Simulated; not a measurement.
**Effective band structure of Cu2GeSe3**

How much of the parent's band structure survives the superstructure in Cu2GeSe3?

Method: DFT, LDA, plane-wave PAW, default files, scalar-relativistic.

### Step 1. The structure

It takes space group Imm2 (No. 44, orthorhombic). The conventional cell has a = 3.986 Å, b = 11.725 Å, c = 5.536 Å, α = 90.00°, β = 90.00°, γ = 90.00°. Nearest to Se lie 2 Cu at 2.41 Å and 2 Ge at 2.50 Å. Se has 1 Ge at 2.38 Å and 3 Cu at 2.39 to 2.40 Å nearest. Ge has 4 Se at 2.38 to 2.50 Å nearest. Nearest to Cu lie 4 Se at 2.39 to 2.41 Å. Farther neighbours and most contacts between anions are not listed.

### Step 2. Unfolding onto the small cell

The supercell folds the bands of 3 small cells together. Projecting each state on the small cell's wave vectors undoes that and gives the initial-state part of what angle-resolved photoemission maps, without matrix elements.

File input.yaml:

```yaml
crystal:
  lattice:
    - [-1.9929368536, 5.8624617923, 2.7681554704]
    - [1.9929368536, -5.8624617923, 2.7681554704]
    - [1.9929368536, 5.8624617923, -2.7681554704]
  atoms:
    - { symbol: Se, position: [0.00702534, 0.00702534, 0.0] }
    - { symbol: Se, position: [0.32928634, 0.999282225, 0.330004115] }
    - { symbol: Se, position: [0.66927811, 0.999282225, 0.669995885] }
    - { symbol: Ge, position: [0.73323201, 0.23323201, 0.5] }
    - { symbol: Cu, position: [0.42849574, 0.26159111, 0.16690463] }
    - { symbol: Cu, position: [0.09468648, 0.26159111, 0.83309537] }
kpoints:
  mp_grid: { grid: [10, 10, 10] }
  band_path:
    path:
      - [[0.0, 0.0, 0.0], [0.5, -0.5, 0.5], [0.278891, -0.278891, 0.721109]]
      - [[-0.278891, 0.278891, 0.278891], [0.0, 0.0, 0.0], [0.305739, 0.305739, -0.305739]]
      - [[0.694261, -0.305739, 0.305739], [0.5, -0.5, 0.5]]
      - [[0.0, 0.0, 0.0], [0.0, 0.5, 0.0], [0.25, 0.25, 0.25], [0.5, 0.0, 0.0], [0.0, 0.0, 0.0]]
    npoints: 5
scf:
  occupations: { method: fermi_dirac, width: 0.05 }
  n_extra_bands: 10
hamiltonian:
  xc: lda
  pseudopotentials: { kind: paw }
output:
  forces: true
  stress: true
  dos:
    projected: true
    de: 0.05
    e_range: [-30, 12]
    nscf_kmesh: { grid: [14, 14, 14] }
  fatbands: true
  eigenstates:
    kpoints:
      - [0.0, 0.0, 0.0]
      - [0.04177333, -0.04177333, 0.08354667]
      - [0.08354667, -0.08354667, 0.16709333]
      - [0.12532, -0.12532, 0.25064]
      - [0.16709333, -0.16709333, 0.33418667]
      - [0.20886667, -0.20886667, 0.41773333]
      # [... 46 more points ...]
      - [0.33579667, -0.33579667, -0.07771867]
      - [0.41853833, -0.41853833, -0.03757933]
    e_range: [-9.0, 4.0]
    unfold: { supercell_matrix: [[2, -1, -1], [-1, 2, 0], [1, -2, 1]] }
  write_density: true
  write_potential: true
  elf: true
  volumetric_format: npy
```

Launch:

```console
$ dft run input.yaml --threads 4 --pin off --max-ram 10240MiB --backend cpu --events-out ev --progress --plain --runs-dir out
```

Numbers of over 12 decimals in the logs are rounded to 6 here.

Output:

```text
basis.fft_grid_basis auto: the FFT boxes are laid along the combinations [[1, 1, 0], [0, 1, 0], [0, 1, 1]] of the cell's own vectors, 5.536, 6.783 and 3.986 Å long. The dense box has 40×48×27 points. Along the cell's own vectors, as sized, it would have 48×48×48, 2.13 times as many. Of the 4 symmetry operations that the crystal satisfies within crystal.symmetry.tolerance (time reversal apart; of a slab, those that ke [...]
scf.n_extra_bands = 10 over 50 filled bands (N_el = 100.0): the run solves 60 bands
Engine: dft, x86_64-unknown-linux-gnu
Pseudopotentials: kind: paw
Pseudopotential: Se, paw, valence charge 16, recommended cutoff 420 eV (normal), Se.paw
Pseudopotential: Ge, paw, valence charge 14, recommended cutoff 420 eV (normal), Ge.paw
Pseudopotential: Cu, paw, valence charge 19, recommended cutoff 420 eV (normal), Cu.paw
Functional definition: SPW92
  exchange = slater_x
  correlation = pw_c
Crystal: 6 atoms, lattice volume = 129.367 Å³
Basis set: ecut = 420 eV, 2533 PW (Γ), FFT grids on a1+a2, a2, a2+a3
Bands: 60, of which v1, the nominal top of the filled ones, is band 50 counted from 1 (49 counted from 0)
Symmetry: 4 space group operations
Space group: Imm2 (ITA 44), of the structure as read, at distance tolerance 5.1e-5 Å
k-points: 171 of 1000 (time reversal used)
Non-local potential: Se, projectors of the file, l = 0: 2, l = 1: 2, l = 2: 3, l = 3: 1
Non-local potential: Ge, projectors of the file, l = 0: 2, l = 1: 2, l = 2: 3, l = 3: 1
Non-local potential: Cu, projectors of the file, l = 0: 3, l = 1: 2, l = 2: 3, l = 3: 1
PAW form: soft (Blöchl's): semilocal exchange-correlation on the pseudo side does not see the compensation charge
PAW frozen core: Se, regenerated for the run's functional, and the local potential with it (the file was generated under x = pbe(κ = 0.804, μ = 0.219515), c = pbe(β = 0.066725))
PAW frozen core: Ge, regenerated for the run's functional, and the local potential with it (the file was generated under x = pbe(κ = 0.804, μ = 0.219515), c = pbe(β = 0.066725))
PAW frozen core: Cu, regenerated for the run's functional, and the local potential with it (the file was generated under x = pbe(κ = 0.804, μ = 0.219515), c = pbe(β = 0.066725))
PAW one-centre angular grid: Se, 590 points (default); XC on 64 Gauss nodes
PAW one-centre angular grid: Ge, 590 points (default); XC on 64 Gauss nodes
PAW one-centre angular grid: Cu, 590 points (default); XC on 64 Gauss nodes
Initial density: superposition of atomic densities (neutral atoms: chi_scale 0, normalization atom), corrected by the library's trained network
Initial wavefunctions: pseudopotential atomic-orbital guess
Functional: x = slater, c = lda
SCF iter   1: F=—  HF=-33478.202669 eV  |F-HF|=—  |Δ(HF+E_count)|=         —  Δρ=1.21e-2  dr2=1.01e-1  ethr=1.77e-3  ⟨swp⟩=6.0  Hψ=36580  notcnv=0  defer=12
preconditioner: auto → LDOS  [metal: Δε(μ)=0.014 eV  Ē_g=9.047 eV  σ=0.050 eV  W_gap=0.07  n_scr=38 (ndim 8)  ℏωp=21.7 eV  f_vac=0.128  D(μ)=0.86/eV (n_scr^D=2)  β→1.0]
SCF iter   2: F=—  HF=-33478.255697 eV  |F-HF|=—  |Δ(HF+E_count)|=   5.30e-2  Δρ=1.99e-2  dr2=3.15e-1  ethr=1.01e-4  ⟨swp⟩=2.1  Hψ=21557  notcnv=0  defer=514
preconditioner: auto → Kerker (q_TF=auto, 2.614 Å⁻¹)  [metal: Δε(μ)=0.016 eV  Ē_g=13.086 eV  σ=0.050 eV  W_gap=0.08  n_scr=38 (ndim 8)  ℏωp=24.0 eV  f_vac=0.121  D(μ)=0.70/eV (n_scr^D=0)  β→0.5]
SCF iter   3: F=—  HF=-33478.183507 eV  |F-HF|=—  |Δ(HF+E_count)|=   7.22e-2  Δρ=2.40e-3  dr2=3.59e-3  ethr=1.01e-4  ⟨swp⟩=2.0  Hψ=19496  notcnv=0  defer=514
SCF iter   4: F=—  HF=-33478.182885 eV  |F-HF|=—  |Δ(HF+E_count)|=   6.22e-4  Δρ=3.11e-4  dr2=1.01e-4  ethr=3.59e-6  ⟨swp⟩=2.0  Hψ=13128  notcnv=0  defer=509
SCF iter   5: F=—  HF=-33478.182864 eV  |F-HF|=—  |Δ(HF+E_count)|=   2.05e-5  Δρ=1.12e-4  dr2=2.21e-5  ethr=1.01e-7  ⟨swp⟩=2.0  Hψ=12984  notcnv=0  defer=509
SCF iter   6: F=—  HF=-33478.182858 eV  |F-HF|=—  |Δ(HF+E_count)|=   6.07e-6  Δρ=4.71e-5  dr2=4.64e-6  ethr=2.21e-8  ⟨swp⟩=2.5  Hψ=16087  notcnv=0  defer=509
SCF iter   7: F=—  HF=-33478.182857 eV  |F-HF|=—  |Δ(HF+E_count)|=   1.02e-6  Δρ=2.34e-5  dr2=7.28e-7  ethr=4.64e-9  ⟨swp⟩=2.0  Hψ=15325  notcnv=0  defer=509
SCF iter   8: F=—  HF=-33478.182857 eV  |F-HF|=—  |Δ(HF+E_count)|=   6.15e-8  Δρ=1.51e-5  dr2=3.12e-7  ethr=7.28e-10  ⟨swp⟩=2.0  Hψ=16243  notcnv=0  defer=509
SCF iter   9: F=-33478.182857 eV  HF=-33478.182857 eV  |F-HF|=1.34e-8  |Δ(HF+E_count)|=   8.02e-8  Δρ=3.66e-6  dr2=2.92e-8  ethr=1.00e-10  ⟨swp⟩=11.6  Hψ=76302  notcnv=0
SCF 1 converged in 9 iterations: F = -33478.182857 eV  dr2 = 2.92e-8
  greatest PAW one-centre occupation: 1.000 electrons in one spin orbital (limit 2), on the Cu atom at site 5 (counted from 0), in its partial waves of l = 0
NSCF: frozen V_eff on 49 k-points
NSCF: frozen V_eff on 428 k-points
[...]
SCF converged after 9 iterations
Free energy (F): -33478.182857 eV
Harris-Foulkes:  -33478.182857 eV  (|F-HF|=1.34e-8)
Internal energy: -33478.175965 eV  (E = F + TS)
E sigma→0 (E₀):  -33478.179411 eV
Entropy (-TS):   -0.006892 eV (-1.149 meV/atom)
Fermi energy:    8.855353 eV
--- Per-component energies (eV) ---
  E_band       = -2304.339915
  E_kinetic    = 1068.880269
  E_local      = -20719.085240  (includes V_loc(G=0)·N_el)
  E_nonlocal   = -542.975207
  E_hartree    = 9539.424941
  E_xc         = -561.604548
  E_vxc        = -588.425145  (∫ρ·V_xc dr)
  E_paw        = -10620.334678  (= ΣΔE_a)
  E_vpaw       = -601.596429  (= ΣTr[D̂ρ^β])
  E_aug_tail   = -0.001129  (compensation charges beyond the density's cutoff)
  E_ewald      = -11651.940105
  E_core_change = 9.459733  (= ΣΔE_core)
  E_smearing   = -0.006892  (= −TS)
  E_closure    = 0.000000  (closes the sum)
  Σ components = -33478.182857   (vs F -33478.182857, Δ=0.00e0)
--- Forces (eV/Å), atoms counted from 1 ---
  atom   1  Se     0.00000000     0.00000000     0.23138953
  atom   2  Se     0.00000000    -0.22024278    -0.15850985
  atom   3  Se     0.00000000     0.22024278    -0.15850985
  atom   4  Ge     0.00000000     0.00000000     0.07599543
  atom   5  Cu     0.00000000     0.00858608     0.00482023
  atom   6  Cu     0.00000000    -0.00858608     0.00482023
  max |Σ_I F_I| component: 5.72e-6 eV/Å
--- Stress (GPa, compression-positive) ---
       -3.512773       0.000000       0.000000
        0.000000      -3.265622       0.000000
        0.000000       0.000000      -3.463256
  P = ⅓ Tr σ = -3.4139 GPa (-34.139 kbar)
--- Band table (eV; the first three rows and the last of 171) ---
  k-point 0: bands = [... 46 lower, 7.6593, 8.1174, 8.7809, 8.8421, 9.0218, 10.4636, 11.8298, 12.4813, ... 6 higher]
  k-point 1: bands = [... 46 lower, 7.5074, 8.0674, 8.5854, 8.7140, 9.1974, 10.8248, 11.7439, 12.5636, ... 6 higher]
  k-point 2: bands = [... 46 lower, 7.2267, 7.6720, 8.0971, 8.4487, 9.7860, 11.5509, 11.6617, 12.3836, ... 6 higher]
  k-point 170: bands = [... 46 lower, 7.2226, 7.8534, 8.0847, 8.8478, 8.9407, 10.4906, 11.6955, 12.0373, ... 6 higher]
```

It took 87 s on 4 threads of Intel Xeon Platinum 8488C (Sapphire Rapids), shared host; peak memory 2.2 GiB; 5.3 min of CPU time.

This step gave:

* free energy: -33478.1829 eV
* energy at zero smearing: -33478.1794 eV
* smearing term TS: 0.006892 eV
* Fermi energy: 8.855 eV
* symmetry operations: 4
* pressure: -3.414 GPa
* zero of energy: Fermi level
* share of occupied states in no projected shell: 0.0077 of the occupied states in the window
* DOS at the Fermi level: 0.7438 states/eV/cell

A(k,E), total over k along the path and E. Zero: Fermi level.

Values in eV⁻¹, 12 rows by 16 columns, each cell a mean:
```
0.85 0.54 0.26 0.39 0.29 0.46 0.57 0.87 0.71 0.63 0.45 0.25 0.41 0.37 0.57 0.39
0.44 0.57 0.75 0.55 0.60 0.38 0.22 0.13 0.39 0.40 0.33 0.24 0.20 0.13 0.19 0.61
0.24 0.42 0.43 0.62 0.30 0.26 0.33 0.49 0.27 0.21 0.29 0.18 0.39 0.23 0.23 0.51
1.85 0.29 0.08 0.06 0.07 0.06 0.11 0.57 1.77 1.91 0.93 0.52 0.11 0.05 0.09 0.06
0.75 1.43 0.83 0.47 0.42 0.60 0.70 1.02 0.81 0.71 0.95 1.31 1.05 0.46 0.31 0.36
1.05 1.35 1.83 2.02 2.18 2.12 2.13 1.53 1.05 1.07 1.54 1.60 1.75 2.16 2.16 2.12
0.59 0.55 0.74 0.89 0.65 0.56 0.56 0.54 0.58 0.60 0.64 0.85 0.77 0.58 0.63 0.85
1.90 1.75 1.47 1.47 1.17 1.02 1.22 1.59 1.89 1.87 1.29 1.04 1.26 1.11 1.01 1.41
0.13 0.44 0.73 0.60 1.05 1.23 0.96 0.56 0.16 0.16 0.65 0.25 0.26 1.09 1.36 0.73
0.03 0.03 0.07 0.17 0.14 0.10 0.08 0.04 0.03 0.03 0.12 0.55 0.54 0.21 0.08 0.15
0.01 0.02 0.02 0.02 0.02 0.02 0.02 0.02 0.01 0.01 0.02 0.03 0.03 0.03 0.02 0.02
0.11 0.15 0.07 0.01 0.05 0.12 0.01 0.04 0.10 0.10 0.06 0.01 0.01 0.06 0.07 0.01
```
Columns: k along the path (Å⁻¹) from 0 to 5.06 (not evenly spaced); rows upwards: E (eV) from -8.69 to 3.60.

The electronic bands at the labelled points (eV, zero at the Fermi level; # counts the bands kept):

| point | #16 | #17 | #18 | #19 | #20 | #21 | #22 | #23 |
| --- | --- | --- | --- | --- | --- | --- | --- | --- |
| Γ | -1.19 | -0.73 | -0.06 | 0.00 | 0.18 | 1.62 | 2.98 | 3.64 |
| 0.60 of the way | -1.42 | -0.91 | -0.59 | 0.03 | 0.13 | 2.09 | 2.90 | 2.90 |
| X | -1.62 | -0.99 | -0.76 | 0.00 | 0.10 | 1.65 | 2.85 | 3.19 |
| 0.60 of the way | -1.59 | -1.47 | -1.09 | -1.01 | 0.96 | 1.84 | 2.48 | 2.57 |
| F0 | -2.03 | -1.72 | -1.50 | -1.00 | 0.95 | 1.80 | 2.14 | 3.19 |
| jump to Σ0 | -2.03 | -1.72 | -1.50 | -1.00 | 0.95 | 1.80 | 2.14 | 3.19 |
| 0.60 of the way | -1.64 | -1.30 | -0.86 | -0.24 | 0.90 | 2.85 | 2.96 | 3.62 |
| Γ | -1.19 | -0.73 | -0.06 | 0.00 | 0.18 | 1.62 | 2.98 | 3.64 |
| 0.40 of the way | -1.42 | -1.00 | -0.47 | -0.29 | 0.47 | 1.99 | 3.38 | 3.63 |
| Λ0 | -1.24 | -0.98 | -0.31 | -0.31 | -0.22 | 1.88 | 2.45 | 3.28 |
| jump to G0 | -1.24 | -0.98 | -0.31 | -0.31 | -0.22 | 1.88 | 2.45 | 3.28 |
| 0.40 of the way | -1.08 | -0.91 | -0.47 | -0.35 | -0.06 | 1.66 | 2.67 | 3.03 |
| X | -1.62 | -0.99 | -0.76 | 0.00 | 0.10 | 1.65 | 2.85 | 3.19 |
| jump to Γ | -1.19 | -0.73 | -0.06 | 0.00 | 0.18 | 1.62 | 2.98 | 3.64 |
| 0.60 of the way | -1.67 | -1.46 | -0.62 | -0.52 | 0.51 | 2.12 | 2.99 | 3.65 |
| R | -1.92 | -1.56 | -0.86 | -0.80 | 0.48 | 2.55 | 3.51 | 3.92 |
| 0.60 of the way | -1.88 | -1.50 | -1.11 | -0.90 | 0.77 | 2.56 | 3.45 | 4.11 |
| W | -1.77 | -1.55 | -1.23 | -0.92 | 0.90 | 2.56 | 3.42 | 4.27 |
| 0.40 of the way | -1.76 | -1.46 | -1.07 | -0.65 | 1.00 | 2.60 | 3.35 | 3.75 |
| S | -1.36 | -0.91 | -0.65 | -0.53 | 0.19 | 2.35 | 2.88 | 3.42 |
| 0.60 of the way | -1.34 | -1.04 | -0.40 | -0.15 | 0.40 | 1.97 | 3.26 | 3.41 |
| Γ | -1.19 | -0.73 | -0.06 | 0.00 | 0.18 | 1.62 | 2.98 | 3.64 |

Of the projections kept (Se s, Se p, Ge s, Ge p, Cu s, Cu d, not projected), the largest for each band there; the rest of the weight can lie on other orbitals:

| point | #16 | #17 | #18 | #19 | #20 | #21 | #22 | #23 |
| --- | --- | --- | --- | --- | --- | --- | --- | --- |
| Γ | Cu d 0.52 | Se p 0.34 | Se p 0.58 | Se p 0.58 | Se p 0.61 | Ge p 0.43 | Ge p 0.61 | not projected 0.39 |
| X | Cu d 0.74 | Cu d 0.47 | Se p 0.53 | Se p 0.35 | Se p 0.60 | Ge p 0.33 | Ge p 0.66 | Cu s 0.43 |
| F0 | Cu d 0.80 | Cu d 0.70 | Cu d 0.61 | Cu d 0.49 | Se p 0.57 | Ge p 0.42 | Ge p 0.50 | Ge p 0.37 |
| Σ0 | Cu d 0.80 | Cu d 0.70 | Cu d 0.61 | Cu d 0.49 | Se p 0.57 | Ge p 0.42 | Ge p 0.50 | Ge p 0.37 |
| Γ | Cu d 0.52 | Se p 0.34 | Se p 0.58 | Se p 0.58 | Se p 0.61 | Ge p 0.43 | Ge p 0.61 | not projected 0.39 |
| Λ0 | Cu d 0.47 | Cu d 0.46 | Se p 0.57 | Se p 0.54 | Se p 0.41 | Ge p 0.41 | Cu s 0.39 | Ge p 0.59 |

Peaks of A(k,E) at the labelled points: for each region the eleven nearest the zero at most, each over 6 % of that point's highest, and the highest may be left out; weight and spread sum the levels within three half widths or 0.3 eV, so near peaks share levels. Peaks of the spectral function, the first 40 of 62 rows:

| point | weight on | E (eV) | A (1/eV) | weight near the peak | rms spread of levels (eV) |
| --- | --- | --- | --- | --- | --- |
| Γ | total | -3.71 | 7.13 | 2.368 | 0.025 |
| Γ | total | -2.39 | 3.486 | 1.276 | 0.056 |
| Γ | total | -0.73 | 1.9 | 0.543 | 0 |
| Γ | total | -0.03 | 5.284 | 2.421 | 0.102 |
| Γ | total | 0.15 | 3.634 | 2.421 | 0.102 |
| Γ | total | 1.61 | 1.408 | 0.427 | 0 |
| Γ | total | 2.99 | 2.032 | 0.615 | 0 |
| X | total | -3.95 | 1.005 | 0.625 | 0.129 |
| X | total | -3.65 | 2.671 | 0.883 | 0.034 |
| X | total | -2.65 | 2.314 | 1.432 | 0.13 |
| X | total | -2.37 | 3.087 | 1.658 | 0.149 |
| X | total | -2.07 | 2.286 | 1.311 | 0.141 |
| X | total | -1.69 | 2.337 | 1.043 | 0.133 |
| X | total | -1.47 | 1.812 | 1.111 | 0.143 |
| X | total | 1.11 | 1.487 | 0.428 | 0 |
| X | total | 1.61 | 2.728 | 0.841 | 0 |
| X | total | 2.87 | 0.321 | 0.083 | 0 |
| X | total | 3.55 | 1.441 | 0.449 | 0 |
| U | total | -4.85 | 2.19 | 0.876 | 0.119 |
| U | total | -3.99 | 1.546 | 0.537 | 0.125 |
| U | total | -3.67 | 2.508 | 0.759 | 0.02 |
| U | total | -2.39 | 4.303 | 2.18 | 0.119 |
| U | total | -1.77 | 1.838 | 0.766 | 0.083 |
| U | total | -1.63 | 1.751 | 0.766 | 0.083 |
| U | total | -1.01 | 0.529 | 0.121 | 0 |
| U | total | -0.65 | 0.638 | 0.173 | 0 |
| U | total | 0.69 | 0.851 | 0.258 | 0 |
| U | total | 2.15 | 1.484 | 0.456 | 0 |
| U | total | 2.77 | 1.12 | 0.336 | 0 |
| K | total | -3.97 | 1.164 | 0.952 | 0.123 |
| K | total | -3.71 | 2.401 | 0.952 | 0.123 |
| K | total | -2.65 | 1.344 | 0.34 | 0.095 |
| K | total | -2.31 | 3.733 | 1.473 | 0.094 |
| K | total | -2.11 | 2.563 | 1.93 | 0.156 |
| K | total | -1.95 | 2.252 | 0.904 | 0.085 |
| K | total | -1.59 | 2.046 | 0.763 | 0.077 |
| K | total | -1.07 | 0.677 | 0.215 | 0.074 |
| K | total | 0.99 | 0.865 | 0.262 | 0 |
| K | total | 1.85 | 0.493 | 0.118 | 0 |
| K | total | 2.35 | 2.459 | 0.764 | 0 |

The DOS has structure finer than the step of the table below, so its rows give means over 1 eV, whole bins alone (the curve runs from -27.1 to 5.88 eV). Peaks (eV: height): total -25.6: 100, -3.7: 27.4, -2.4: 34.1; Cu 3d -3.7: 12.9, -2.4: 32.9; Se 4p -5.4: 3.77, -3.7: 13.8, -1.0: 2.52, 1.1: 2.07; Ge 4p -13.7: 0.785, -4.2: 1.01, 2.3: 1.75, 3.1: 1.72; Ge 4s -14.5: 0.451, -9.1: 1.58, -8.5: 1.47, 1.1: 0.845.

* holds the states left over by the projection beside any projected weight of its own. Table of DOS by E, zero at the Fermi level; means over each step; 7 of 9 lines; values in states/eV/cell:

| E (eV) | total | Cu 3d | Se 4p | Ge 4p | Ge 4s | Cu 4s | Se 4s |
| --- | --- | --- | --- | --- | --- | --- | --- |
| -26 | 10.0 | 0 | 0.00555 | 2.0e-4 | 1.1e-5 | 1.2e-4 | 0.00404 |
| -25 | 0 | 0 | 0 | 0 | 0 | 0 | 0 |
| -24 | 0 | 0 | 0 | 0 | 0 | 0 | 0 |
| -23 | 0 | 0 | 0 | 0 | 0 | 0 | 0 |
| -22 | 0 | 0 | 0 | 0 | 0 | 0 | 0 |
| -21 | 0 | 0 | 0 | 0 | 0 | 0 | 0 |
| -20 | 0 | 0 | 0 | 0 | 0 | 0 | 0 |
| -19 | 0 | 0 | 0 | 0 | 0 | 0 | 0 |
| -18 | 0 | 0 | 0 | 0 | 0 | 0 | 0 |
| -17 | 0 | 0 | 0 | 0 | 0 | 0 | 0 |
| -16 | 0 | 0 | 0 | 0 | 0 | 0 | 0 |
| -15 | 0.809 | 0.00508 | 0.0215 | 0.0166 | 0.137 | 0.0802 | 0.547 |
| -14 | 3.77 | 0.0533 | 0.0406 | 0.280 | 0.184 | 0.214 | 2.98 |
| -13 | 1.43 | 0.0315 | 0.00329 | 0.118 | 0.00478 | 0.0340 | 1.23 |
| -12 | 0 | 0 | 0 | 0 | 0 | 0 | 0 |
| -11 | 0 | 0 | 0 | 0 | 0 | 0 | 0 |
| -10 | 0 | 0 | 0 | 0 | 0 | 0 | 0 |
| -9 | 1.62 | 0.0254 | 0.536 | 0.0170 | 0.794 | 0.0261 | 0.210 |
| -8 | 0.381 | 0.0107 | 0.128 | 0.00270 | 0.166 | 0.00769 | 0.0635 |
| -7 | 0 | 0 | 0 | 0 | 0 | 0 | 0 |
| -6 | 1.75 | 0.0776 | 1.12 | 0.286 | 0.00303 | 0.236 | 0.0176 |
| -5 | 4.27 | 0.452 | 2.75 | 0.562 | 0.0114 | 0.397 | 0.0588 |
| -4 | 9.77 | 3.61 | 5.39 | 0.489 | 0.0127 | 0.153 | 0.0407 |
| -3 | 1.81 | 1.56 | 0.163 | 0.0244 | 0.0390 | 0.00575 | 0.00498 |
| -2 | 12.7 | 11.0 | 1.06 | 0.213 | 0.0741 | 0.0794 | 0.159 |
| -1 | 4.87 | 2.47 | 1.96 | 0.149 | 0.0355 | 0.0487 | 0.0855 |
| 0 | 1.29 | 0.400 | 0.671 | 0.0817 | 0.0655 | 0.0111 | 0.0238 |
| 1 | 1.56 | 0.130 | 0.901 | 0.0477 | 0.360 | 0.0242 | 0.0330 |
| 2 | 1.85 | 0.0456 | 0.380 | 0.843 | 0.0295 | 0.111 | 0.137 |
| 3 | 3.18 | 0.0494 | 0.718 | 1.41 | 0.0109 | 0.300 | 0.181 |
| 4 | 2.36 | 0.0246 | 0.507 | 0.522 | 0.0107 | 0.485 | 0.0796 |
| 5 | 3.65 | 0.0226 | 0.560 | 0.230 | 0.0152 | 0.717 | 0.0475 |

Simulated valence spectra by photon energy, shown to 13 eV, since a deeper line would dwarf them at some energies; the 100 % can be that line's tail at the edge; this run's widths, added to any smearing of the DOS itself: Gaussian 0.1 eV, Lorentzian 0.05 eV. The intensity by binding energy, zero at the Fermi level; values in % of the maximum within 13 eV:

| binding energy (eV) | 21.2 eV | 100 eV | 1486.7 eV | 9251.7 eV |
| --- | --- | --- | --- | --- |
| -1.0 | 0.115 | 0.0648 | 0.0999 | 0.140 |
| -0.5 | 0.205 | 0.106 | 0.170 | 0.248 |
| 0.0 | 2.51 | 0.745 | 1.76 | 3.70 |
| 0.5 | 14.9 | 5.11 | 10.3 | 17.2 |
| 1.0 | 22.7 | 9.80 | 17.2 | 26.3 |
| 1.5 | 22.8 | 15.6 | 21.8 | 28.8 |
| 2.0 | 24.4 | 24.8 | 28.8 | 26.1 |
| 2.5 | 40.1 | 55.3 | 56.0 | 25.4 |
| 3.0 | 1.39 | 1.09 | 1.38 | 1.31 |
| 3.5 | 22.5 | 8.14 | 15.5 | 22.8 |
| 4.0 | 35.2 | 8.89 | 22.1 | 41.1 |
| 4.5 | 26.7 | 3.42 | 15.0 | 35.9 |
| 5.0 | 18.1 | 1.87 | 10.1 | 26.1 |
| 5.5 | 24.7 | 1.70 | 13.4 | 37.6 |
| 6.0 | 6.28 | 0.333 | 3.38 | 9.77 |
| 6.5 | 0.307 | 0.0548 | 0.198 | 0.522 |
| 7.0 | 0.162 | 0.0385 | 0.121 | 0.356 |
| 7.5 | 0.123 | 0.0315 | 0.111 | 0.416 |
| 8.0 | 0.166 | 0.0347 | 0.197 | 1.03 |
| 8.5 | 6.45 | 0.802 | 9.31 | 58.5 |
| 9.0 | 4.42 | 0.512 | 6.52 | 41.3 |
| 9.5 | 0.168 | 0.0293 | 0.233 | 1.37 |
| 10.0 | 0.0581 | 0.0165 | 0.0818 | 0.432 |
| 10.5 | 0.0378 | 0.0138 | 0.0606 | 0.319 |
| 11.0 | 0.0287 | 0.0128 | 0.0582 | 0.328 |
| 11.5 | - | 0.0128 | 0.0669 | 0.416 |
| 12.0 | - | 0.0144 | 0.0933 | 0.643 |
| 12.5 | - | 0.0206 | 0.173 | 1.30 |

[end of part 1 of 2]

[Logs are printed without paths, hosts, clocks, repeated set-up lines and the standing remarks that a program may print on its own settings, such as how far it seeks lower states.]

[Hosts, paths, dates, database ids (printed as entryN), source tags and the programs' standing remarks are cut or masked in the printed files.]

[Maps of the electrostatic potential energy from the program leave out the sawtooth potential of an applied field or a dipole correction, so their vacuum need not be flat; work functions include it.]
